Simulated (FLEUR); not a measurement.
**FeAgO2: which magnetic order is lowest**

Wanted: the moments of FeAgO2 and the energy of each order that was tried.

Calculated with FLEUR MaX-R8.1; PBE with U = 4.5 eV on Fe d; all-electron FLAPW, Dirac cores, scalar-relativistic bands.

Report form: the programs' logs are mostly left out.

## Step 1: Starting point

The structure is trigonal, space group R-3m (No. 166). Conventional cell: a = 3.039 Å, b = 3.039 Å, c = 18.590 Å, α = 90.00°, β = 90.00°, γ = 120.00°. Nearest to Fe lie 6 O at 2.04 Å. Nearest to Ag lie 2 O at 2.07 Å. Nearest to O lie 3 Fe at 2.04 Å and 1 Ag at 2.07 Å. Farther neighbours and most contacts between anions are not listed.

As a file:

```cif
data_structure
_symmetry_space_group_name_H-M 'P 1'
_symmetry_Int_Tables_number 1
_cell_length_a 6.4403
_cell_length_b 6.4403
_cell_length_c 6.4403
_cell_angle_alpha 27.295
_cell_angle_beta 27.295
_cell_angle_gamma 27.295
_cell_volume 49.57
loop_
_atom_site_label
_atom_site_type_symbol
_atom_site_fract_x
_atom_site_fract_y
_atom_site_fract_z
_atom_site_occupancy
Fe1 Fe 0.50000 0.50000 0.50000 1
Ag2 Ag 0.00000 0.00000 0.00000 1
O3 O 0.11120 0.11120 0.11120 1
O4 O 0.88880 0.88880 0.88880 1
```

## Step 2: Run 1 (ferro +)

The parallel start is the test of whether parallel moments hold. A Hubbard U acts on the open shell, since semilocal functionals spread its electrons too much.

inpgen writes inp.xml from crystal.txt; cutoffs, mixing, functional, smearing and local orbitals are then set in the file. The k list default-1 (kpts.xml, not shown) is a Γ-centred 10×10×10 mesh; where the ranks do not divide the number of points, some are split in two of half the weight.

inp.xml reads:

```
<?xml version="1.0" encoding="UTF-8" standalone="no"?>
<fleurInput fleurInputVersion="0.39">
   <comment>
      FeAgO2
   </comment>
   <calculationSetup>
      <cutoffs Kmax="4.4" Gmax="13.2" GmaxXC="13.2" numbands="0"/>
      <scfLoop itmax="120" minDistance="0.0001" maxIterBroyd="15" imix="Anderson" alpha="0.05" precondParam="0.0" spinf="2.0" sdNocoIR="T"/>
      <coreElectrons ctail="T" frcor="F" kcrel="0" coretail_lmax="0"/>
      <xcFunctional name="pbe" relativisticCorrections="F"/>
      <magnetism jspins="2"/>
      <soc l_soc="F" theta="0.0" phi="0.0" spav="F"/>
      <expertModes spex="0" secvar="F"/>
      <geometryOptimization l_f="F" forcealpha="1.0" forcemix="BFGS" epsdisp="0.00001" epsforce="0.00001"/>
      <ldaU l_linMix="F" mixParam="0.05" spinf="1.0"/>
   </calculationSetup>
   <cell>
      <bzIntegration valenceElectrons="45.0" mode="hist" fermiSmearingEnergy="0.00183747">
         <kPointListSelection listName="default-1"/>
         <xi:include xmlns:xi="http://www.w3.org/2001/XInclude" href="kpts.xml"> </xi:include>
      </bzIntegration>
      <xi:include xmlns:xi="http://www.w3.org/2001/XInclude" href="sym.xml"> </xi:include>
      <bulkLattice scale="1.0">
         <bravaisMatrix>
            <row-1>    2.8715333326170325     1.6578805425142364    11.7100028855009892</row-1>
            <row-2>   -2.8715333326170325     1.6578805425142364    11.7100028855009892</row-2>
            <row-3>    0.0000000000000000    -3.3157610851985480    11.7100028854820923</row-3>
         </bravaisMatrix>
      </bulkLattice>
   </cell>
   <atomSpecies>
      <species name="Iron (Fe) 4.001" element="Fe" atomicNumber="26">
         <mtSphere radius="2.4" gridPoints="793" logIncrement="0.015"/>
         <atomicCutoffs lmax="10" lnonsphr="8"/>
         <electronConfig flipSpins="F">
            <coreConfig>(1s1/2) (2s1/2) (2p1/2) (2p3/2)</coreConfig>
            <valenceConfig>(3s1/2) (3p1/2) (3p3/2) (4s1/2) (3d3/2) (3d5/2)</valenceConfig>
            <stateOccupation state="(3d3/2)" spinUp="2.0" spinDown="0.4"/>
            <stateOccupation state="(3d5/2)" spinUp="3.0" spinDown="0.6"/>
         </electronConfig>
         <energyParameters s="4" p="4" d="3" f="4"/>
         <ldaU l="2" U="4.5" J="0.0" l_amf="F"/>
         <lo type="SCLO" l="0" n="3" eDeriv="0"/>
         <lo type="SCLO" l="1" n="3" eDeriv="0"/>
      </species>
      <species name="Silver (Ag)" element="Ag" atomicNumber="47">
         <mtSphere radius="2.45" gridPoints="811" logIncrement="0.016"/>
         <atomicCutoffs lmax="10" lnonsphr="8"/>
         <electronConfig flipSpins="F">
            <coreConfig>(1s1/2) (2s1/2) (2p1/2) (2p3/2) (3s1/2) (3p1/2) (3p3/2) (4s1/2) (3d3/2) (3d5/2)</coreConfig>
            <valenceConfig>(4p1/2) (4p3/2) (5s1/2) (4d3/2) (4d5/2)</valenceConfig>
            <stateOccupation state="(5s1/2)" spinUp="0.500000" spinDown="0.500000"/>
         </electronConfig>
         <energyParameters s="5" p="5" d="4" f="4"/>
         <lo type="SCLO" l="1" n="4" eDeriv="0"/>
      </species>
      <species name="Oxygen (O)" element="O" atomicNumber="8">
         <mtSphere radius="1.35" gridPoints="447" logIncrement="0.023"/>
         <atomicCutoffs lmax="6" lnonsphr="4"/>
         <electronConfig flipSpins="F">
            <coreConfig>(1s1/2)</coreConfig>
            <valenceConfig>(2s1/2) (2p1/2) (2p3/2)</valenceConfig>
            <stateOccupation state="(2p1/2)" spinUp="0.666667" spinDown="0.666667"/>
            <stateOccupation state="(2p3/2)" spinUp="1.333333" spinDown="1.333333"/>
         </electronConfig>
         <energyParameters s="2" p="2" d="3" f="4"/>
      </species>
   </atomSpecies>
   <atomGroups>
      <atomGroup species="Iron (Fe) 4.001">
         <relPos label="                   1">1.000/2.000 1.000/2.000 1.000/2.000</relPos>
         <force calculate="T" relaxXYZ="TTT"/>
      </atomGroup>
      <atomGroup species="Silver (Ag)">
         <relPos label="                   2">.0000000000 .0000000000 .0000000000</relPos>
         <force calculate="T" relaxXYZ="TTT"/>
      </atomGroup>
      <atomGroup species="Oxygen (O)">
         <relPos label="                   3">.1112000000 .1112000000 .1112000000</relPos>
         <relPos label="                   4">-.1112000000 -.1112000000 -.1112000000</relPos>
         <force calculate="T" relaxXYZ="TTT"/>
      </atomGroup>
   </atomGroups>
   <output dos="F" band="F" slice="F">
      <bandDOS minEnergy="-.5*Htr" maxEnergy="0.5*Htr" sigma="0.015" storeEVData="T"/>
      <plotting iplot="0" polar="F">
         <plot TwoD="T" vec1="  1.0  0.0  0.0" vec2="  0.0  1.0  0.0" vec3="  0.0  0.0  1.0" zero="  0.0  0.0  0.0" file="plot"/>
      </plotting>
      <moessbauerParams electricFieldGradient="F" isomerShift="F" coreHyperfine="F" valenceHyperfine="F"/>
   </output>
</fleurInput>
```

crystal.txt reads:

```
FeAgO2
&input film=F cartesian=F /
1.51954999999  0.87731260151  6.19666666670
-1.51954999999  0.87731260151  6.19666666670
0.00000000000  -1.75462520311  6.19666666669
1.8897261246
1.0 1.0 1.0

4
26 0.50000000000  0.50000000000  0.50000000000 : 4.001
47 0.00000000000  0.00000000000  0.00000000000
8 0.11120000000  0.11120000000  0.11120000000
8 0.88880000000  0.88880000000  0.88880000000

&kpt div1=10 div2=10 div3=10 gamma=T /
```

On the command line:

```console
$ OMP_NUM_THREADS=1 inpgen -f crystal.txt > inpgen.log  # inp.xml is then edited as shown
$ OMP_NUM_THREADS=1 mpirun -n 4 fleur_MPI > fleur.log
```

Elapsed: 3.5 min, on 4 MPI ranks of Arm Neoverse V2, shared host; peak memory 0.38 GiB; 14 min of CPU time.

Spin moment in the muffin-tin sphere by atom:

```csv
atom,spin moment in the muffin-tin sphere (μB)
Fe1,4.27
Ag2,0.06
O3,0.24
O4,0.24
```

Numbers from this step:

```
free energy                                                       : -183418.6188 eV
program's band gap on this mesh (in a metal only a level spacing) : 1.095 eV
magnetization                                                     : 5 μB
final state                                                       : ferromagnetic
```

After 26 cycles the largest moment stands at 4.27 μB.

## Step 3: Order 2, typed as antiferro q=(1/2,1/2,1/2) +-

An opposed order shows whether neighbours prefer unlike signs.

The cell is doubled to 8 atoms to hold this order. The mesh is halved along the doubled vector, so that both cells sample the same points. The k list default-1 (kpts.xml, not shown) is a Γ-centred 5×10×10 mesh.

inp.xml, as its differences from that of step 2:

```diff
@@ -17,3 +17,3 @@
    <cell>
-      <bzIntegration valenceElectrons="45.0" mode="hist" fermiSmearingEnergy="0.00183747">
+      <bzIntegration valenceElectrons="90.0" mode="hist" fermiSmearingEnergy="0.00183747">
          <kPointListSelection listName="default-1"/>
@@ -24,5 +24,5 @@
          <bravaisMatrix>
-            <row-1>    2.8715333326170325     1.6578805425142364    11.7100028855009892</row-1>
-            <row-2>   -2.8715333326170325     1.6578805425142364    11.7100028855009892</row-2>
-            <row-3>    0.0000000000000000    -3.3157610851985480    11.7100028854820923</row-3>
+            <row-1>    5.7430666652529618     3.3157610850095756    23.4200057710208789</row-1>
+            <row-2>    0.0000000000188973     3.3157610850095756    23.4200057710208789</row-2>
+            <row-3>    2.8715333326359298    -1.6578805427032091    23.4200057709830851</row-3>
          </bravaisMatrix>
@@ -39,2 +39,16 @@
             <stateOccupation state="(3d5/2)" spinUp="3.0" spinDown="0.6"/>
+         </electronConfig>
+         <energyParameters s="4" p="4" d="3" f="4"/>
+         <ldaU l="2" U="4.5" J="0.0" l_amf="F"/>
+         <lo type="SCLO" l="0" n="3" eDeriv="0"/>
+         <lo type="SCLO" l="1" n="3" eDeriv="0"/>
+      </species>
+      <species name="Iron (Fe) -4.001" element="Fe" atomicNumber="26">
+         <mtSphere radius="2.4" gridPoints="793" logIncrement="0.015"/>
+         <atomicCutoffs lmax="10" lnonsphr="8"/>
+         <electronConfig flipSpins="F">
+            <coreConfig>(1s1/2) (2s1/2) (2p1/2) (2p3/2)</coreConfig>
+            <valenceConfig>(3s1/2) (3p1/2) (3p3/2) (4s1/2) (3d3/2) (3d5/2)</valenceConfig>
+            <stateOccupation state="(3d3/2)" spinUp="0.4" spinDown="2.0"/>
+            <stateOccupation state="(3d5/2)" spinUp="0.6" spinDown="3.0"/>
          </electronConfig>
@@ -73,4 +87,9 @@
       </atomGroup>
+      <atomGroup species="Iron (Fe) -4.001">
+         <relPos label="                   2">.0000000000 1.000/2.000 1.000/2.000</relPos>
+         <force calculate="T" relaxXYZ="TTT"/>
+      </atomGroup>
       <atomGroup species="Silver (Ag)">
-         <relPos label="                   2">.0000000000 .0000000000 .0000000000</relPos>
+         <relPos label="                   3">-1.000/4.000 .0000000000 .0000000000</relPos>
+         <relPos label="                   4">1.000/4.000 .0000000000 .0000000000</relPos>
          <force calculate="T" relaxXYZ="TTT"/>
@@ -78,4 +97,9 @@
       <atomGroup species="Oxygen (O)">
-         <relPos label="                   3">.1112000000 .1112000000 .1112000000</relPos>
-         <relPos label="                   4">-.1112000000 -.1112000000 -.1112000000</relPos>
+         <relPos label="                   5">-.3056000000 .1112000000 .1112000000</relPos>
+         <relPos label="                   7">.3056000000 -.1112000000 -.1112000000</relPos>
+         <force calculate="T" relaxXYZ="TTT"/>
+      </atomGroup>
+      <atomGroup species="Oxygen (O)">
+         <relPos label="                   6">.1944000000 .1112000000 .1112000000</relPos>
+         <relPos label="                   8">-.1944000000 -.1112000000 -.1112000000</relPos>
          <force calculate="T" relaxXYZ="TTT"/>
```

crystal.txt reads:

```
FeAgO2
&input film=F cartesian=F /
3.03909999999  1.75462520301  12.39333333341
0.00000000001  1.75462520301  12.39333333341
1.51955000000  -0.87731260161  12.39333333339
1.8897261246
1.0 1.0 1.0

8
26 0.75000000000  0.50000000000  0.50000000000 : 4.001
26 0.25000000000  0.50000000000  0.50000000000 : -4.001
47 0.00000000000  0.00000000000  0.00000000000
47 0.50000000000  0.00000000000  0.00000000000
8 0.94440000000  0.11120000000  0.11120000000
8 0.44440000000  0.11120000000  0.11120000000
8 0.55560000000  0.88880000000  0.88880000000
8 0.05560000000  0.88880000000  0.88880000000

&kpt div1=5 div2=10 div3=10 gamma=T /
```

It took 32 min on 4 MPI ranks; peak memory 1.4 GiB.

The run was cut off at its time limit.

After 22 cycles the density distance stands at 9.8e-4 me/bohr³, still falling.

## Step 4: Order 3, typed as antiferro q=(0,0,1/2) +-

The cell is doubled to 8 atoms to hold this order. The mesh is halved along the doubled vector, so that both cells sample the same points. The k list default-1 (kpts.xml, not shown) is a Γ-centred 10×10×5 mesh.

inp.xml, as its differences from that of step 3:

```diff
@@ -24,5 +24,5 @@
          <bravaisMatrix>
-            <row-1>    5.7430666652529618     3.3157610850095756    23.4200057710208789</row-1>
-            <row-2>    0.0000000000188973     3.3157610850095756    23.4200057710208789</row-2>
-            <row-3>    2.8715333326359298    -1.6578805427032091    23.4200057709830851</row-3>
+            <row-1>    2.8715333326359298     1.6578805424953391    11.7100028855009892</row-1>
+            <row-2>   -2.8715333326359298     1.6578805424953391    11.7100028855009892</row-2>
+            <row-3>    0.0000000000000000    -6.6315221703593012    23.4200057710019784</row-3>
          </bravaisMatrix>
@@ -84,3 +84,3 @@
       <atomGroup species="Iron (Fe) 4.001">
-         <relPos label="                   1">1.000/2.000 1.000/2.000 1.000/2.000</relPos>
+         <relPos label="                   1">1.000/2.000 1.000/2.000 .0000000000</relPos>
          <force calculate="T" relaxXYZ="TTT"/>
@@ -88,3 +88,3 @@
       <atomGroup species="Iron (Fe) -4.001">
-         <relPos label="                   2">.0000000000 1.000/2.000 1.000/2.000</relPos>
+         <relPos label="                   2">1.000/2.000 1.000/2.000 1.000/2.000</relPos>
          <force calculate="T" relaxXYZ="TTT"/>
@@ -92,4 +92,4 @@
       <atomGroup species="Silver (Ag)">
-         <relPos label="                   3">-1.000/4.000 .0000000000 .0000000000</relPos>
-         <relPos label="                   4">1.000/4.000 .0000000000 .0000000000</relPos>
+         <relPos label="                   3">.0000000000 .0000000000 -1.000/4.000</relPos>
+         <relPos label="                   4">.0000000000 .0000000000 1.000/4.000</relPos>
          <force calculate="T" relaxXYZ="TTT"/>
@@ -97,4 +97,4 @@
       <atomGroup species="Oxygen (O)">
-         <relPos label="                   5">-.3056000000 .1112000000 .1112000000</relPos>
-         <relPos label="                   7">.3056000000 -.1112000000 -.1112000000</relPos>
+         <relPos label="                   5">.1112000000 .1112000000 -.1944000000</relPos>
+         <relPos label="                   7">-.1112000000 -.1112000000 .1944000000</relPos>
          <force calculate="T" relaxXYZ="TTT"/>
@@ -102,4 +102,4 @@
       <atomGroup species="Oxygen (O)">
-         <relPos label="                   6">.1944000000 .1112000000 .1112000000</relPos>
-         <relPos label="                   8">-.1944000000 -.1112000000 -.1112000000</relPos>
+         <relPos label="                   6">.1112000000 .1112000000 .3056000000</relPos>
+         <relPos label="                   8">-.1112000000 -.1112000000 -.3056000000</relPos>
          <force calculate="T" relaxXYZ="TTT"/>
```

crystal.txt reads:

```
FeAgO2
&input film=F cartesian=F /
1.51955000000  0.87731260150  6.19666666670
-1.51955000000  0.87731260150  6.19666666670
0.00000000000  -3.50925040620  12.39333333340
1.8897261246
1.0 1.0 1.0

8
26 0.50000000000  0.50000000000  0.25000000000 : 4.001
26 0.50000000000  0.50000000000  0.75000000000 : -4.001
47 0.00000000000  0.00000000000  0.00000000000
47 0.00000000000  0.00000000000  0.50000000000
8 0.11120000000  0.11120000000  0.05560000000
8 0.11120000000  0.11120000000  0.55560000000
8 0.88880000000  0.88880000000  0.44440000000
8 0.88880000000  0.88880000000  0.94440000000

&kpt div1=10 div2=10 div3=5 gamma=T /
```

It took 25 min on 4 MPI ranks; peak memory 0.92 GiB; 1.6 h of CPU time.

Spin moment in the muffin-tin sphere by atom:

| atom | spin moment in the muffin-tin sphere (μB) |
| --- | --- |
| Fe1 | 4.23 |
| Fe2 | -4.23 |
| Ag3 | 0.00 |
| Ag4 | 0.00 |
| O5 | 0.07 |
| O6 | -0.07 |
| O7 | 0.07 |
| O8 | -0.07 |

Numbers from this step:

| Property | Result |
| --- | --- |
| free energy | -366837.2840 eV |
| program's band gap on this mesh (in a metal only a level spacing) | 1.254 eV |
| magnetization | 0 μB |
| final state | antiferromagnetic |

It lies 23.2 meV a seeded atom under the first start, and its largest moment is 4.23 μB against 4.27 μB.

## Step 5: Order 4, typed as antiferro q=(0,1/2,1/2) +-

This order needs a doubled cell of 8 atoms. The mesh is halved along the doubled vector, so that both cells sample the same points. The k list default-1 (kpts.xml, not shown) is a Γ-centred 10×5×10 mesh.

inp.xml, as its differences from that of step 4:

```diff
@@ -24,5 +24,5 @@
          <bravaisMatrix>
-            <row-1>    2.8715333326359298     1.6578805424953391    11.7100028855009892</row-1>
-            <row-2>   -2.8715333326359298     1.6578805424953391    11.7100028855009892</row-2>
-            <row-3>    0.0000000000000000    -6.6315221703593012    23.4200057710019784</row-3>
+            <row-1>    2.8715333326170325     1.6578805425142364    11.7100028855009892</row-1>
+            <row-2>   -5.7430666652529618     3.3157610850095756    23.4200057710208789</row-2>
+            <row-3>   -2.8715333326548271    -1.6578805426843117    23.4200057710019784</row-3>
          </bravaisMatrix>
@@ -84,3 +84,3 @@
       <atomGroup species="Iron (Fe) 4.001">
-         <relPos label="                   1">1.000/2.000 1.000/2.000 .0000000000</relPos>
+         <relPos label="                   1">1.000/2.000 .0000000000 1.000/2.000</relPos>
          <force calculate="T" relaxXYZ="TTT"/>
@@ -92,4 +92,7 @@
       <atomGroup species="Silver (Ag)">
-         <relPos label="                   3">.0000000000 .0000000000 -1.000/4.000</relPos>
-         <relPos label="                   4">.0000000000 .0000000000 1.000/4.000</relPos>
+         <relPos label="                   3">.0000000000 .0000000000 .0000000000</relPos>
+         <force calculate="T" relaxXYZ="TTT"/>
+      </atomGroup>
+      <atomGroup species="Silver (Ag)">
+         <relPos label="                   4">.0000000000 1.000/2.000 .0000000000</relPos>
          <force calculate="T" relaxXYZ="TTT"/>
@@ -97,4 +100,4 @@
       <atomGroup species="Oxygen (O)">
-         <relPos label="                   5">.1112000000 .1112000000 -.1944000000</relPos>
-         <relPos label="                   7">-.1112000000 -.1112000000 .1944000000</relPos>
+         <relPos label="                   5">.1112000000 .0000000000 .1112000000</relPos>
+         <relPos label="                   7">-.1112000000 .0000000000 -.1112000000</relPos>
          <force calculate="T" relaxXYZ="TTT"/>
@@ -102,4 +105,4 @@
       <atomGroup species="Oxygen (O)">
-         <relPos label="                   6">.1112000000 .1112000000 .3056000000</relPos>
-         <relPos label="                   8">-.1112000000 -.1112000000 -.3056000000</relPos>
+         <relPos label="                   6">.1112000000 1.000/2.000 .1112000000</relPos>
+         <relPos label="                   8">-.1112000000 1.000/2.000 -.1112000000</relPos>
          <force calculate="T" relaxXYZ="TTT"/>
```

crystal.txt reads:

```
FeAgO2
&input film=F cartesian=F /
1.51954999999  0.87731260151  6.19666666670
-3.03909999999  1.75462520301  12.39333333341
-1.51955000001  -0.87731260160  12.39333333340
1.8897261246
1.0 1.0 1.0

8
26 0.50000000000  0.00000000000  0.50000000000 : 4.001
26 0.50000000000  0.50000000000  0.50000000000 : -4.001
47 0.00000000000  0.00000000000  0.00000000000
47 0.00000000000  0.50000000000  0.00000000000
8 0.11120000000  0.00000000000  0.11120000000
8 0.11120000000  0.50000000000  0.11120000000
8 0.88880000000  0.00000000000  0.88880000000
8 0.88880000000  0.50000000000  0.88880000000

&kpt div1=10 div2=5 div3=10 gamma=T /
```

Run time: 31 min. Hardware: 4 MPI ranks; peak memory 1.2 GiB.

The run was cut off at its time limit.

After 15 cycles the density distance stands at 0.073 me/bohr³, above the threshold of 0.0001.

(Continued in part 2 of 2.)

[Logs and program files are shortened in this print: banners, set-up blocks, solver, clock and traceback lines can be left out without a mark of their own.]

[Logs are printed without paths, hosts, clocks, repeated set-up lines and the standing remarks that a program may print on its own settings, such as how far it seeks lower states.]

[Hosts, paths, dates, database ids (printed as entryN), source tags and the programs' standing remarks are cut or masked in the printed files.]

[Where a cell is said to come from a database of computed structures, the database is the Materials Project.]
